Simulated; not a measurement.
# ThI4 (P2_1/c): relax, then compare functionals

Aim: a relaxed structure, and a measure of how much its gap and residual forces hang on the functional.

Method: Kohn-Sham DFT, PBE, PAW, plane waves; other functionals as single points.

## Step 1: Set-up

The cell holds 80 atoms: 16 Th and 64 I. Cell: a = 15.532 Å, b = 16.136 Å, c = 14.283 Å, α = 90.0°, β = 113.8°, γ = 90.0°. ThI4, space group P2_1/c, entry of the Crystallography Open Database, 2 x 2 x 1 conventional cells; every coordinate displaced by a Gaussian of 0.01 A.

## Step 2: Script and output

ASE makes the structure inside the script; the seeds are typed, so the same atoms come back each time. The cell is 13.0 Å or more across in its periodic directions, and the Γ point alone is taken as a first sampling. Occupations are fixed because a gap is expected. No cutoff is typed, so the potentials' recommended one is used (420 eV, 500 eV under r2SCAN). Relaxations have a force tolerance of 0.05 eV/Å and at most 60 steps, at fixed cell. Other functionals then run as single points, where residual forces and pressure hint at how far their own minimum lies, scaled by the stiffness.

workflow.py

```python
import time
import numpy as np
from ase.neighborlist import neighbor_list
from ase.spacegroup import crystal
import dft as az

u = crystal(['Th', 'I', 'I', 'I', 'I'], [[0.0066, 0.0149, 0.1835], [0.2493, 0.9098, 0.0587], [0.6817, 0.2535, 0.1801], [0.7721, 0.6917, 0.0972], [0.1503, 0.3638, 0.1517]],
            spacegroup=14, setting=1, cellpar=[7.766, 8.068, 14.2827, 90, 113.8342, 90])
atoms = u.repeat([2, 2, 1])
atoms.rattle(0.01, seed=81150)
atoms.wrap()
bond_cut = {('I', 'Th'): 4.04}  # longest bond (A)
print("formula", atoms.get_chemical_formula(mode="reduce") if len(atoms) < 20 else atoms.get_chemical_formula())
print("cell (A, deg)", np.round(atoms.cell.cellpar(), 3))

def setup(atoms):
    return (
        az.Crystal.from_ase(atoms)
        .calculation()
        .functional("pbe")
        .kpoints(1, 1, 1)
        .occupations("fixed")
    )

def relaxed(atoms):
    steps = []
    calc = setup(atoms).relax(force_tolerance=0.05, max_steps=60).forces()
    keep = lambda event: steps.append(event["data"]) if event["event"] == "relax_step" and event["data"].get("accepted", True) else None
    try:
        az.Session.from_yaml(calc.to_yaml()).plan(threads=4).execute(on_event=keep)
    except az.NonConvergedError as error:
        print("relaxation stopped at the step limit:", str(error).split(". ")[0])
    final = atoms.copy()
    final.set_cell(steps[-1].get("cell_ang", atoms.cell))
    final.positions = steps[-1]["positions_ang"]
    print(f"{len(steps)} steps, energy change {steps[-1]['lagrangian_ev'] - steps[0]['lagrangian_ev']:+.3f} eV, largest force component {steps[-1]['allowed_force_max_ev_ang']:.3f} eV/A", flush=True)
    return final

def gap_of(report):
    e = np.concatenate(report["eigenvalues_ev"]); f = np.concatenate(report["occupations"])
    f = f / f.max()  # a half-filled level counts on both sides, so the gap is then zero
    return e[f > 0.3].max(), e[f < 0.7].min()

free = atoms.copy()
free.set_constraint()
before = setup(free).forces().band_table().stress().run(threads=4).report
start = time.time()
final = relaxed(atoms)
final.set_constraint()
print(f"relaxation took {time.time() - start:.0f} s; cell now", final.cell.cellpar().round(3))
after = setup(final).forces().band_table().stress().run(threads=4).report
print("              F (eV/atom)  largest force  gap (eV)  P (GPa)")
for name, r in (("as built", before), ("relaxed", after)):
    homo, lumo = gap_of(r)
    print(f"{name:12s} {r['free_energy_ev'] / len(atoms):12.5f} {np.linalg.norm(r['forces_ev_ang'], axis=1).max():14.3f} {max(lumo - homo, 0):9.3f} {np.trace(r['stress_gpa']) / 3:8.2f}")

def bonds(a):
    i, j, d = neighbor_list("ijd", a, bond_cut)
    pair = np.array(["-".join(sorted(p)) for p in zip(np.array(a.symbols)[i], np.array(a.symbols)[j])])
    return {str(p): (int((pair == p).sum() // 2), round(float(d[pair == p].mean()), 3), round(float(d[pair == p].std()), 3)) for p in sorted(set(pair))}

print("bonds as built (count, mean, spread):", bonds(atoms))
print("bonds relaxed:                       ", bonds(final))
print("other functionals on the relaxed geometry")
print("    functional  rms force (eV/A)  gap (eV)  P (GPa)  time (s)")
for xc, vdw in [("r2scan", "d4"), ("pbesol", None), ("r2scan", None)]:
    start = time.time()
    try:
        r = setup(final).functional(xc, dispersion=vdw or 'none').forces().band_table().stress().run(threads=4).report
    except az.DftError as error:
        print(xc, 'failed:', str(error)[:110])
        continue
    homo, lumo = gap_of(r)
    print(f"{xc + ('+' + vdw if vdw else ''):>14s} {np.sqrt(np.mean(np.square(r['forces_ev_ang']))):17.3f} {max(lumo - homo, 0):9.3f} {np.trace(r['stress_gpa']) / 3:8.2f} {time.time() - start:9.1f}", flush=True)
```

Run with:

```console
$ python workflow.py
```

What it wrote:

```text
formula I64Th16
cell (A, deg) [ 15.532  16.136  14.283  90.    113.834  90.   ]
DeckWarning: basis.ecutwfc = 420 eV, auto-derived from the records' recommended cutoffs: set by Th (normal level)
3 steps, energy change -0.103 eV, largest force component 0.008 eV/A
relaxation took 192 s; cell now [ 15.532  16.136  14.283  90.    113.834  90.   ]
              F (eV/atom)  largest force  gap (eV)  P (GPa)
as built      -8658.27801          0.281     1.823     1.49
relaxed       -8658.27930          0.008     1.853     1.29
bonds as built (count, mean, spread): {'I-Th': (128, 3.201, 0.058)}
bonds relaxed:                        {'I-Th': (128, 3.207, 0.055)}
other functionals on the relaxed geometry
    functional  rms force (eV/A)  gap (eV)  P (GPa)  time (s)
DeckWarning: basis.ecutwfc = 500 eV, auto-derived from the records' recommended cutoffs: set by Th (their level for a meta-GGA)
     r2scan+d4             0.021     2.233     0.78     234.3
        pbesol             0.095     1.806    -0.67      83.1
        r2scan             0.019     2.233     1.26     236.4
```

Run time: 15 min. Hardware: 4 threads of Arm Neoverse V1, shared host; peak memory 11 GiB.

## Step 3: Analysis

The atoms that moved most (Å):

```tsv
atom	dx	dy	dz	length
I39	0.043	-0.019	0.060	0.076
I37	-0.032	0.030	-0.034	0.055
I78	0.039	0.032	0.023	0.055
I58	0.021	0.017	0.048	0.055
I38	0.020	0.016	0.046	0.052
I73	-0.047	0.014	-0.009	0.050
I48	0.036	-0.028	0.016	0.048
I57	-0.008	0.030	-0.035	0.047
```

These labels count atoms from 1, where the script counts from 0.

## Step 4: Outcome

| Property | Result |
| --- | --- |
| energy gained by relaxing | 1.28 meV/atom |
| largest force | 0.28 → 0.0081 eV/Å |
| gap on the mesh | 1.82 → 1.85 eV |
| pressure | 1.49 → 1.29 GPa |
| residual force on the relaxed geometry | 0.019 eV/Å (r2SCAN) to 0.095 eV/Å (PBEsol) |
| gap under the other functionals | 1.81 eV (PBEsol) to 2.23 eV (r2SCAN+D4) |
| pressure under the other functionals | -0.7 GPa (PBEsol) to 1.3 GPa (r2SCAN), against 1.3 GPa for the relaxing one |

**Reading.** Relaxing lowers the energy by 1.28 meV/atom over 3 accepted steps, the start counted, which includes undoing the random displacements of the start. Mean bond lengths within the typed cutoffs (spread in brackets): I-Th 3.201 (0.058) → 3.207 (0.055) Å. Relaxing widens the gap by 0.030 eV. On that geometry PBEsol leaves the largest residual forces, 0.095 eV/Å r.m.s. against 0.0026 for the functional that relaxed it. The other functionals move the gap by up to 0.38 eV, against 0.030 eV for the relaxation. Part of the relaxation's effect on the gap and on the spread of bonds only undoes the random displacements. Unless the band edges fold onto the sampled k-points, the gap at this level is narrower than the printed one, by up to an eV in wide bands, and a small gap may close. Local and semilocal functionals put gaps too low. The library's default PAW files were made with PBE and serve all functionals here, which enters the differences, as does r2SCAN's higher cutoff. Spin–orbit coupling is left out, and it can shift gaps where Th and I states form a band edge.

[Logs are printed without paths, hosts, clocks, repeated set-up lines and the standing remarks that a program may print on its own settings, such as how far it seeks lower states.]

[Hosts, paths, dates, database ids (printed as entryN), source tags and the programs' standing remarks are cut or masked in the printed files.]

[Scripts of this kind were picked in part by their result: those with far moves, changed bonds, near-zero gaps or large misses at database cells are mostly left out.]
